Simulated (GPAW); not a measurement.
# Near-edge structure at the O K edge of SrOsO3 (Pm-3m), part 2 of 3

What does one-electron theory with a core hole give for the O K edge of SrOsO3 (Pm-3m)?

GPAW 26.7.0; X-ray absorption from dipole matrix elements to empty bands, plane-wave PAW LDA.

So far. Step 2 (Ground state of the crystal): The mesh shows no gap, so the system is treated as a metal and the core electron is put at the Fermi level (neutral cell). Step 3 (Spectrum without a core hole, O atom 3): Main maxima below 24 eV (height): 0.2 eV (1.63), 2.2 eV (0.43), 5.8 eV (2.41), 11.5 eV (1.56) and 18.7 eV (0.87). A K edge sees empty p states; the first features are O p mixed into the empty d states of the Os neighbours, and the broad ones above probably into the cations' higher empty bands.

**5. Spectrum with XCH, O atom 3**

The holes are 5.6 Å apart. In GPAW the data set carries the hole's charge, so charge=0 means a charged cell and charge=-1 a neutral one. The excited electron is kept in the cell, where it fills the lowest empty states and screens the hole. After the field has converged, empty bands are computed with the density fixed and the dipole matrix elements are summed.

File xas.py:

```python
import numpy as np
from ase import Atoms
from ase.parallel import parprint, paropen
from gpaw import GPAW, PW, FermiDirac, Mixer, MixerDif, setup_paths
from gpaw.test import gen
setup_paths.insert(0, '.')
gen('O', name='fch1s', xcname='LDA', corehole=(1, 0, 1), write_xml=True)
from gpaw.mpi import world
world.barrier()

atoms = Atoms('Os2Sr2O6',
    cell=[[3.992358, 0, 3.992358],
     [0, 3.992358, 3.992358],
     [0, -3.992358, 3.992358]],
    scaled_positions=[[0.5, 0.25, 0.75],
     [0.5, 0.75, 0.25],
     [0, 0, 0],
     [0, 0.5, 0.5],
     [0, 0.5, 0],
     [0, 0, 0.5],
     [0.5, 0, 0],
     [0.5, 0.5, 0.5],
     [0.5, 0, 0.5],
     [0.5, 0.5, 0]],
    pbc=True)
atoms.calc = calc = GPAW(legacy_gpaw=True, mode=PW(500, force_complex_dtype=True), xc='LDA', setups={4: 'fch1s'},
    kpts={'size': (6, 6, 6), 'gamma': True}, occupations=FermiDirac(0.1),
    charge=-1, mixer=Mixer(0.1, 5, 50), maxiter=150,
    convergence={'density': 0.0001, 'eigenstates': 1e-6}, txt='scf.txt')
energy = atoms.get_potential_energy() + calc.get_reference_energy()
ef = calc.get_fermi_level()
out = dict(energy=energy, fermi=ef, forces=atoms.get_forces().tolist())
parprint(f'all-electron energy {energy:.4f} eV, Fermi level {ef:.4f} eV')
ev = np.array([[calc.get_eigenvalues(k, s) for k in range(len(calc.get_ibz_k_points()))] for s in range(calc.get_number_of_spins())])
out['homo'], out['lumo'], out['counts'] = ev[ev < ef].max(), ev[ev > ef].min(), sorted(set((ev < ef).sum((0, 2)).tolist()))
out['filled'] = (ev[:, 0] < ef).sum(1).tolist()

from ase.units import Ha
from gpaw.xas import dipole_matrix_elements
nb = int(calc.get_number_of_electrons() / 2) + 89
top, nb = nb, nb + 8 + nb // 12
nscf = calc.fixed_density(kpts={'size': (8, 8, 8), 'gamma': True}, nbands=nb,
    convergence={'bands': top, 'eigenstates': 5e-3}, maxiter=60, txt='nscf.txt')
cell = atoms.cell.array
ops = [cell.T @ U.T @ np.linalg.inv(cell.T) for U in nscf.wfs.kd.symmetry.op_scc]
E = np.arange(-6, 34, 0.1)
fwhm = np.interp(E, [4, 25], [0.9, 3.5])
Y, X, zero, highest = 0, 0, 1e9, 1e9
for spin in range(nscf.get_number_of_spins()):
    wfs = nscf.wfs
    mine = wfs.bd.get_slice()  # this rank's bands
    A = dipole_matrix_elements(wfs.setups[4])
    eps = np.zeros((wfs.kd.nibzkpts, nb))
    d = np.zeros((3, A.shape[1], wfs.kd.nibzkpts, nb), complex)
    for kpt in wfs.kpt_u:
        if kpt.s == spin and 4 in kpt.P_ani:
            eps[kpt.k, mine] = kpt.eps_n * Ha
            d[:, :, kpt.k, mine] = (kpt.weight * wfs.nspins / 2) ** 0.5 * np.inner(A, kpt.P_ani[4])
    world.sum(eps)
    world.sum(d)
    T = np.einsum('amkn,bmkn->abkn', d, d.conj()).real
    T = sum(np.einsum('ai,ijkn,bj->abkn', R, T, R) for R in ops) / len(ops)
    empty = eps > ef
    zero, highest = min(zero, eps[empty].min()), min(highest, eps[:, top - 1].min())
    lines = [(eps, T, empty)] if spin == 0 else lines + [(eps, T, empty)]
for eps, T, empty in lines:
    f = np.einsum('aakn->akn', T).reshape(3, -1)
    x = eps.ravel() - zero
    w = np.interp(x, E, fwhm) / 2.35482
    g = np.exp(-0.5 * ((E[:, None] - x) / w) ** 2) / (w * (2 * np.pi) ** 0.5)
    Y = Y + (f * empty.ravel()) @ g.T
    X = X + (f * ~empty.ravel()) @ g.T
out.update(E=E.round(2).tolist(), xas=Y.tolist(), xes=X.tolist(), zero=zero, valid=highest - zero, nk=len(eps), nb=nb)
for i in range(0, len(E), 10):
    parprint(f'{E[i]:7.2f}', *(f'{v:10.3e}' for v in Y[:, i]))
import json
with paropen('out.json', 'w') as f:
    json.dump(out, f)
```

The run is started by

```sh
$ OMP_NUM_THREADS=1 mpirun -n 4 gpaw python xas.py
```

Numbers of over 12 decimals in the logs are rounded to 6 here.

What it wrote:

```text
Input parameters:
  charge: -1
  convergence: {density: 0.0001,
                eigenstates: 1e-06}
  kpts: {gamma: True,
         size: (6, 6, 6)}
  maxiter: 150
  mixer: {backend: pulay,
          beta: 0.1,
          method: separate,
          nmaxold: 5,
          weight: 50}
  mode: {ecut: 500.0,
         force_complex_dtype: True,
         name: pw}
  occupations: {fixmagmom: False,
                name: fermi-dirac,
                width: 0.1}
  setups: {4: fch1s}

Initialize ...

[... PAW data sets ...]

Reference energy: -1121724.554712  # eV

Spin-paired calculation

[... convergence settings ...]
Symmetries present (total): 8
  [... symmetry matrices ...]

216 k-points: 6 x 6 x 6 Monkhorst-Pack grid + [1/12,1/12,1/12]
46 k-points in the irreducible part of the Brillouin zone
       k-points in crystal coordinates                weights
   0:     0.00000000    0.00000000    0.00000000          1/216
   1:     0.16666667    0.00000000    0.00000000          2/216
   2:     0.16666667    0.00000000    0.16666667          4/216
   3:     0.16666667    0.00000000    0.33333333          2/216
   4:     0.16666667    0.16666667    0.00000000          4/216
   5:     0.16666667    0.16666667    0.16666667          4/216
   6:     0.16666667    0.33333333    0.00000000          2/216
   7:     0.33333333   -0.33333333    0.00000000          2/216
   8:     0.33333333   -0.33333333    0.50000000          4/216
   9:     0.33333333    0.00000000   -0.33333333          2/216
          ...
  45:     0.50000000    0.50000000    0.50000000          2/216

Wave functions: Plane wave expansion
  Cutoff energy: 500.000 eV
  Number of coefficients (min, max): 3214, 3250
  Pulay-stress correction: 0.000000 eV/Ang^3 (de/decut=0.000000)
  Using FFTW library
  Wavefunction extrapolation:
    Improved wavefunction reuse through dual PAW basis

Occupation numbers: Fermi-Dirac:
  width: 0.1000  # eV

Eigensolver
   Davidson(niter=2)

Densities:
  Coarse grid: 30*30*30 grid
  Fine grid: 60*60*60 grid
  Total Charge: 0.000000

Density mixing:
  Method: separate
  Backend: pulay
  Linear mixing parameter: 0.1
  old densities: 5
  Width of damping distribution: 1.1
  Damping of long wavelength oscillations: 50

[... Hamiltonian set-up ...]
Number of atoms: 10
Number of atomic orbitals: 58
Number of bands in calculation: 55
Number of valence electrons: 85
Bands to converge: occupied

... initialized

Initializing position-dependent things.

Density initialized from atomic densities
Creating initial wave functions:
  55 bands from LCAO basis set

               Os
             O
            Os O
         Sr
          O
            O
             O
       O
         Sr

Atomic positions and initial magnetic moments

Positions:
   0 Os     1.996179   -1.996179    5.988537    ( 0.0000,  0.0000,  0.0000)
   1 Os     1.996179    1.996179    5.988537    ( 0.0000,  0.0000,  0.0000)
   2 Sr     0.000000    0.000000    0.000000    ( 0.0000,  0.0000,  0.0000)
   3 Sr     0.000000    0.000000    3.992358    ( 0.0000,  0.0000,  0.0000)
   4 O      0.000000    1.996179    1.996179    ( 0.0000,  0.0000,  0.0000)
   5 O      0.000000   -1.996179    1.996179    ( 0.0000,  0.0000,  0.0000)
   6 O      1.996179    0.000000    1.996179    ( 0.0000,  0.0000,  0.0000)
   7 O      1.996179    0.000000    5.988537    ( 0.0000,  0.0000,  0.0000)
   8 O      1.996179   -1.996179    3.992358    ( 0.0000,  0.0000,  0.0000)
   9 O      1.996179    1.996179    3.992358    ( 0.0000,  0.0000,  0.0000)

Unit cell:
           periodic     x           y           z      points  spacing
  1. axis:    yes    3.992358    0.000000    3.992358    30     0.1331
  2. axis:    yes    0.000000    3.992358    3.992358    30     0.1537
  3. axis:    yes    0.000000   -3.992358    3.992358    30     0.1537

  Lengths:   5.646047   5.646047   5.646047
  Angles:   90.000000  60.000000  60.000000

Effective grid spacing dv^(1/3) = 0.1677

iter:   1  -105.210895
iter:   2  -101.570043   -0.67  -1.12
iter:   3   -97.242722   -0.80  -1.23
iter:   4   -97.029844   -1.58  -1.47
iter:   5   -96.933383   -1.75  -1.55
iter:   6   -96.969901   -1.68  -1.84
iter:   7   -96.813529   -2.48  -2.12
iter:   8   -96.801663   -2.96  -2.43
iter:   9   -96.799872c  -3.32  -2.62
iter:  10   -96.795963c  -3.53  -2.87
iter:  11   -96.795754c  -4.27  -3.20
iter:  12   -96.796055c  -4.27  -3.21
iter:  13   -96.795486c  -4.46  -3.32
iter:  14   -96.795502c  -5.39  -3.82
iter:  15   -96.795448c  -6.25c -3.92
iter:  16   -96.795451c  -6.50c -4.12c

Converged after 16 iterations.

Dipole moment: (0.000000, -0.000000, -0.000000) |e|*Ang

Energy contributions relative to reference atoms: (reference = -1121724.554712)

Kinetic:        +54.959760
Potential:      -54.966227
External:        +0.000000
XC:             -95.202986
Entropy (-ST):   -0.216825
Local:           -1.477586
SIC:             +0.000000
--------------------------
Free energy:    -96.903864
Extrapolated:   -96.795451

Showing only first 2 kpts
 Kpt  Band  Eigenvalues  Occupancy
  0    40      6.45006    2.00000
  0    41      9.44793    0.54082
  0    42      9.80399    0.02085
  0    43     10.05160    0.00177

  1    40      7.23469    2.00000
  1    41      9.80692    0.02025
  1    42      9.82631    0.01671
[...]
Fermi level: 9.34868

No gap
No difference between direct/indirect transitions

Forces in eV/Ang:
  0 Os    2.79180   -0.00000    0.00000
  1 Os   -2.79180    0.00000    0.00000
  2 Sr    0.00000   -0.00000   -0.00000
  3 Sr    0.00000    0.00000    0.00000
  4 O     0.00000    0.00000    0.00000
  5 O     0.00000    0.00000    0.00000
  6 O     0.00000    0.00000    0.00000
  7 O     0.00000    0.00000    0.00000
  8 O     0.00000   -0.00000   -0.00000
  9 O     0.00000    0.00000    0.00000
Scalar-relativistic atomic LDA calculation for O (Oxygen, Z=8)
Core hole in 1s state (1s occupation: 1.0)
300 radial gridpoints.
|------------------------------------------------|
|------------------------------------------------|
[... the atom generator's iteration count ...]

Energy contributions:
-------------------------
Kinetic:      +54.046737
XC:            -5.876031
Potential:   -102.458324
-------------------------
Total:        -54.287618

state      eigenvalue         ekin         rmax
-----------------------------------------------
1s^1.0 :   -21.731873    30.611423        0.127
2s^2.0 :    -1.594915     4.066245        0.801
2p^4.0 :    -1.067100     3.825706        0.682
-----------------------------------------------
(units: Bohr and Hartree)

Generating PAW setup
Kinetic energy of the core from tauc = 30.636371
Cutoffs:
rc(s)=1.300
rc(p)=1.130
rc(d)=1.170
rc(vbar)=1.300
rc(comp)=1.260
rc(nct)=1.300

Kinetic energy of the core states: 30.611423
Charge: 1.0
Core electrons: 1.0
Valence electrons: 6.0
Pseudo-core charge: 0.000198
Shape function alpha=6.299
Pseudo-electron charge 5.280306
state    eigenvalue         norm
--------------------------------
2s(2) :    -1.594915     1.065643
*s    :    -0.594915
2p(4) :    -1.067100     0.787205
*p    :    -0.067100
*d    :     0.000000
--------------------------------

Diagonalizing with gridspacing h=0.050

state   all-electron     PAW
-------------------------------
2s:      -1.594915    -1.596334
2p:      -1.067100    -1.073375
*d:                   -0.060686
*f:                   -0.013559
-------------------------------
all-electron energy -1121821.3502 eV, Fermi level 9.3487 eV
[...]
31.00  7.833e-05  7.040e-05  7.040e-05
  32.00  8.727e-05  6.264e-05  6.264e-05
  33.00  8.763e-05  5.473e-05  5.473e-05
```

Elapsed: 2.7 min, on 4 MPI ranks of Intel Xeon Platinum 8488C (Sapphire Rapids), shared host; peak memory 0.63 GiB; 11 min of CPU time.

The O K spectrum, O atom 3, excited-electron core hole (neutral cell) (energy from the lowest empty level; intensity scaled to a mean of 1 over the first 20 eV):

```tsv
E (eV)	intensity
-2.0	0.00
-1.0	0.00
0.0	0.31
1.0	0.64
2.0	0.89
3.0	1.08
4.0	2.64
5.0	2.32
6.0	0.78
7.0	0.49
8.0	0.97
9.0	1.32
10.0	1.50
11.0	1.33
12.0	0.94
13.0	0.54
14.0	0.31
15.0	0.38
16.0	0.62
17.0	0.85
18.0	0.96
19.0	0.87
20.0	0.67
21.0	0.51
22.0	0.42
23.0	0.38
24.0	0.41
25.0	0.50
26.0	0.61
27.0	0.75
28.0	0.89
29.0	1.03
30.0	1.12
31.0	1.14
32.0	1.11
```

Main maxima below 24 eV (height): 2.0 eV (0.89), 4.3 eV (2.88), 10.2 eV (1.53) and 18.1 eV (0.96). 

The total-energy difference is 534.46 eV. One term is added: -8.83 eV, since the hole is spin-paired here and a spin-polarised one costs that much less in the free atom (computed apart). The photon energy is then 525.63 eV. The functional leaves an error in such absolute values: in the free atom LDA prices this hole 4.1 eV below PBE (computed apart), and PBE is itself good to a few eV.

**6. Reference energy of the cell**

The cell changes for the next run, so it gets a reference energy of its own.

File scf.py:

```python
import numpy as np
from ase import Atoms
from ase.parallel import parprint, paropen
from gpaw import GPAW, PW, FermiDirac, Mixer, MixerDif, setup_paths
from gpaw.test import gen
setup_paths.insert(0, '.')
gen('O', name='nch1s', xcname='LDA', corehole=(1, 0, 0), write_xml=True)
from gpaw.mpi import world
world.barrier()

atoms = Atoms('OsSrO3',
    cell=[[3.992358, 0, 0],
     [0, 3.992358, 0],
     [0, 0, 3.992358]],
    scaled_positions=[[0.5, 0.5, 0.5],
     [0, 0, 0],
     [0, 0.5, 0.5],
     [0.5, 0, 0.5],
     [0.5, 0.5, 0]],
    pbc=True)
atoms.calc = calc = GPAW(legacy_gpaw=True, mode=PW(500, force_complex_dtype=True), xc='LDA', setups={2: 'nch1s'},
    kpts={'size': (6, 6, 6), 'gamma': True}, occupations=FermiDirac(0.1),
    charge=0, mixer=Mixer(0.1, 5, 50), maxiter=150,
    convergence={'density': 0.0001, 'eigenstates': 1e-6}, txt='scf.txt')
energy = atoms.get_potential_energy() + calc.get_reference_energy()
ef = calc.get_fermi_level()
out = dict(energy=energy, fermi=ef, forces=atoms.get_forces().tolist())
parprint(f'all-electron energy {energy:.4f} eV, Fermi level {ef:.4f} eV')
ev = np.array([[calc.get_eigenvalues(k, s) for k in range(len(calc.get_ibz_k_points()))] for s in range(calc.get_number_of_spins())])
out['homo'], out['lumo'], out['counts'] = ev[ev < ef].max(), ev[ev > ef].min(), sorted(set((ev < ef).sum((0, 2)).tolist()))
out['filled'] = (ev[:, 0] < ef).sum(1).tolist()
import json
with paropen('out.json', 'w') as f:
    json.dump(out, f)
```

The run is started by

```sh
$ OMP_NUM_THREADS=1 mpirun -n 4 gpaw python scf.py
```

What it wrote:

```text
Input parameters:
  convergence: {density: 0.0001,
                eigenstates: 1e-06}
  kpts: {gamma: True,
         size: (6, 6, 6)}
  maxiter: 150
  mixer: {backend: pulay,
          beta: 0.1,
          method: separate,
          nmaxold: 5,
          weight: 50}
  mode: {ecut: 500.0,
         force_complex_dtype: True,
         name: pw}
  occupations: {fixmagmom: False,
                name: fermi-dirac,
[...]
2s(2) :    -0.872866     1.079797
*s    :     0.127134
2p(4) :    -0.337925     0.876472
*p    :     0.662075
*d    :     0.000000
--------------------------------

Diagonalizing with gridspacing h=0.050

state   all-electron     PAW
-------------------------------
2s:      -0.872866    -0.873954
2p:      -0.337925    -0.341740
*d:                    0.050276
*f:                    0.077289
-------------------------------
all-electron energy -561177.9136 eV, Fermi level 8.9750 eV
[key lines of the parts left out:]
Converged after 17 iterations.
Dipole moment: (-0.000000, 0.000000, 0.000000) |e|*Ang
Free energy:    -40.360326
Fermi level: 8.97503
```

Wall time 11 s (4 MPI ranks); peak memory 0.2 GiB.

**7. Spectrum with XCH, O atom 3**

A smaller cell brings the holes closer; here they are 4.0 Å apart.

Changed against the first core-hole run: supercell atoms from 10 to 5.

Changes to xas.py since step 5:

```diff
@@ -10,14 +10,9 @@
 
-atoms = Atoms('Os2Sr2O6',
-    cell=[[3.992358, 0, 3.992358],
-     [0, 3.992358, 3.992358],
-     [0, -3.992358, 3.992358]],
-    scaled_positions=[[0.5, 0.25, 0.75],
-     [0.5, 0.75, 0.25],
+atoms = Atoms('OsSrO3',
+    cell=[[3.992358, 0, 0],
+     [0, 3.992358, 0],
+     [0, 0, 3.992358]],
+    scaled_positions=[[0.5, 0.5, 0.5],
      [0, 0, 0],
      [0, 0.5, 0.5],
-     [0, 0.5, 0],
-     [0, 0, 0.5],
-     [0.5, 0, 0],
-     [0.5, 0.5, 0.5],
      [0.5, 0, 0.5],
@@ -25,3 +20,3 @@
     pbc=True)
-atoms.calc = calc = GPAW(legacy_gpaw=True, mode=PW(500, force_complex_dtype=True), xc='LDA', setups={4: 'fch1s'},
+atoms.calc = calc = GPAW(legacy_gpaw=True, mode=PW(500, force_complex_dtype=True), xc='LDA', setups={2: 'fch1s'},
     kpts={'size': (6, 6, 6), 'gamma': True}, occupations=FermiDirac(0.1),
@@ -39,3 +34,3 @@
 from gpaw.xas import dipole_matrix_elements
-nb = int(calc.get_number_of_electrons() / 2) + 89
+nb = int(calc.get_number_of_electrons() / 2) + 46
 top, nb = nb, nb + 8 + nb // 12
@@ -51,3 +46,3 @@
     mine = wfs.bd.get_slice()  # this rank's bands
-    A = dipole_matrix_elements(wfs.setups[4])
+    A = dipole_matrix_elements(wfs.setups[2])
     eps = np.zeros((wfs.kd.nibzkpts, nb))
@@ -55,5 +50,5 @@
     for kpt in wfs.kpt_u:
-        if kpt.s == spin and 4 in kpt.P_ani:
+        if kpt.s == spin and 2 in kpt.P_ani:
             eps[kpt.k, mine] = kpt.eps_n * Ha
-            d[:, :, kpt.k, mine] = (kpt.weight * wfs.nspins / 2) ** 0.5 * np.inner(A, kpt.P_ani[4])
+            d[:, :, kpt.k, mine] = (kpt.weight * wfs.nspins / 2) ** 0.5 * np.inner(A, kpt.P_ani[2])
     world.sum(eps)
```

The run is started by

```sh
$ OMP_NUM_THREADS=1 mpirun -n 4 gpaw python xas.py
```

What it wrote:

```text
Input parameters:
  charge: -1
  convergence: {density: 0.0001,
                eigenstates: 1e-06}
  kpts: {gamma: True,
         size: (6, 6, 6)}
  maxiter: 150
  mixer: {backend: pulay,
          beta: 0.1,
          method: separate,
          nmaxold: 5,
          weight: 50}
  mode: {ecut: 500.0,
         force_complex_dtype: True,
         name: pw}
  occupations: {fixmagmom: False,
[...]
*p    :    -0.067100
*d    :     0.000000
--------------------------------

Diagonalizing with gridspacing h=0.050

state   all-electron     PAW
-------------------------------
2s:      -1.594915    -1.596334
2p:      -1.067100    -1.073375
*d:                   -0.060686
*f:                   -0.013559
-------------------------------
all-electron energy -560643.3079 eV, Fermi level 9.8329 eV
[...]
32.00  7.734e-05  5.746e-05  5.746e-05
  33.00  7.281e-05  4.957e-05  4.957e-05
[key lines of the parts left out:]
Converged after 14 iterations.
Dipole moment: (0.000000, 0.000000, 0.000000) |e|*Ang
Free energy:    -56.411568
Fermi level: 9.83289
```

Elapsed: 27 s, on 4 MPI ranks; peak memory 0.29 GiB.

These settings depart from the first run's and aren't meant as converged.

The scaled spectrum changes by 39 % r.m.s. A shift of -0.8 eV leaves 22 %. The highest intensity below 16 eV goes from 4.3 eV (2.88) to 3.3 eV (2.93).

```tsv
E (eV)	first run	this run
-2.0	0.00	0.00
-0.5	0.06	0.06
1.0	0.64	0.64
2.5	0.83	1.80
4.0	2.64	2.16
5.5	1.54	0.62
7.0	0.49	0.58
8.5	1.23	0.97
10.0	1.50	1.40
11.5	1.12	1.24
13.0	0.54	0.41
14.5	0.32	0.42
16.0	0.62	0.76
17.5	0.93	0.89
19.0	0.87	0.72
20.5	0.58	0.50
22.0	0.42	0.39
23.5	0.39	0.40
25.0	0.50	0.55
26.5	0.68	0.78
28.0	0.89	1.02
29.5	1.08	1.11
31.0	1.14	1.06
```

**8. Reference energy of the supercell**

The cell and cutoff change for the next run, so it gets a reference energy of its own.

Changes to scf.py since step 6:

```diff
@@ -10,9 +10,14 @@
 
-atoms = Atoms('OsSrO3',
-    cell=[[3.992358, 0, 0],
-     [0, 3.992358, 0],
-     [0, 0, 3.992358]],
-    scaled_positions=[[0.5, 0.5, 0.5],
+atoms = Atoms('Os2Sr2O6',
+    cell=[[3.992358, 0, 3.992358],
+     [0, 3.992358, 3.992358],
+     [0, -3.992358, 3.992358]],
+    scaled_positions=[[0.5, 0.25, 0.75],
+     [0.5, 0.75, 0.25],
      [0, 0, 0],
      [0, 0.5, 0.5],
+     [0, 0.5, 0],
+     [0, 0, 0.5],
+     [0.5, 0, 0],
+     [0.5, 0.5, 0.5],
      [0.5, 0, 0.5],
@@ -20,3 +25,3 @@
     pbc=True)
-atoms.calc = calc = GPAW(legacy_gpaw=True, mode=PW(500, force_complex_dtype=True), xc='LDA', setups={2: 'nch1s'},
+atoms.calc = calc = GPAW(legacy_gpaw=True, mode=PW(160, force_complex_dtype=True), xc='LDA', setups={4: 'nch1s'},
     kpts={'size': (6, 6, 6), 'gamma': True}, occupations=FermiDirac(0.1),
```

The run is started by

```sh
$ OMP_NUM_THREADS=1 mpirun -n 4 gpaw python scf.py
```

What it wrote:

```text
Input parameters:
  convergence: {density: 0.0001,
                eigenstates: 1e-06}
  kpts: {gamma: True,
         size: (6, 6, 6)}
  maxiter: 150
  mixer: {backend: pulay,
          beta: 0.1,
          method: separate,
          nmaxold: 5,
          weight: 50}
  mode: {ecut: 160.0,
         force_complex_dtype: True,
         name: pw}
  occupations: {fixmagmom: False,
                name: fermi-dirac,
[...]
2s(2) :    -0.872866     1.079797
*s    :     0.127134
2p(4) :    -0.337925     0.876472
*p    :     0.662075
*d    :     0.000000
--------------------------------

Diagonalizing with gridspacing h=0.050

state   all-electron     PAW
-------------------------------
2s:      -0.872866    -0.873954
2p:      -0.337925    -0.341740
*d:                    0.050276
*f:                    0.077289
-------------------------------
all-electron energy -1122143.2647 eV, Fermi level 10.3761 eV
[key lines of the parts left out:]
Converged after 18 iterations.
Dipole moment: (0.000000, 0.000000, -0.000000) |e|*Ang
Free energy:   +131.818076
Fermi level: 10.37612
```

The job ended after 17 s (4 MPI ranks; peak memory 0.2 GiB; 65 s of CPU time).

The run finished; it serves as a test, and its numbers are not taken as the result.

(Continued in part 3 of 3.)

[Banner, clock and machine lines of the logs are left out without a mark of their own.]

[Logs are printed without paths, hosts, clocks, repeated set-up lines and the standing remarks that a program may print on its own settings, such as how far it seeks lower states.]

[Hosts, paths, dates, database ids (printed as entryN), source tags and the programs' standing remarks are cut or masked in the printed files.]

[Lists of maxima count a maximum above −3 eV only where it reaches 4 % of the highest in the window and stands out from its surroundings by 2 % of it (1.5 % where it reaches 55 %); shoulders and weaker maxima are passed over, and of the rest the first, up to two pre-edge ones and the few strongest are named.]
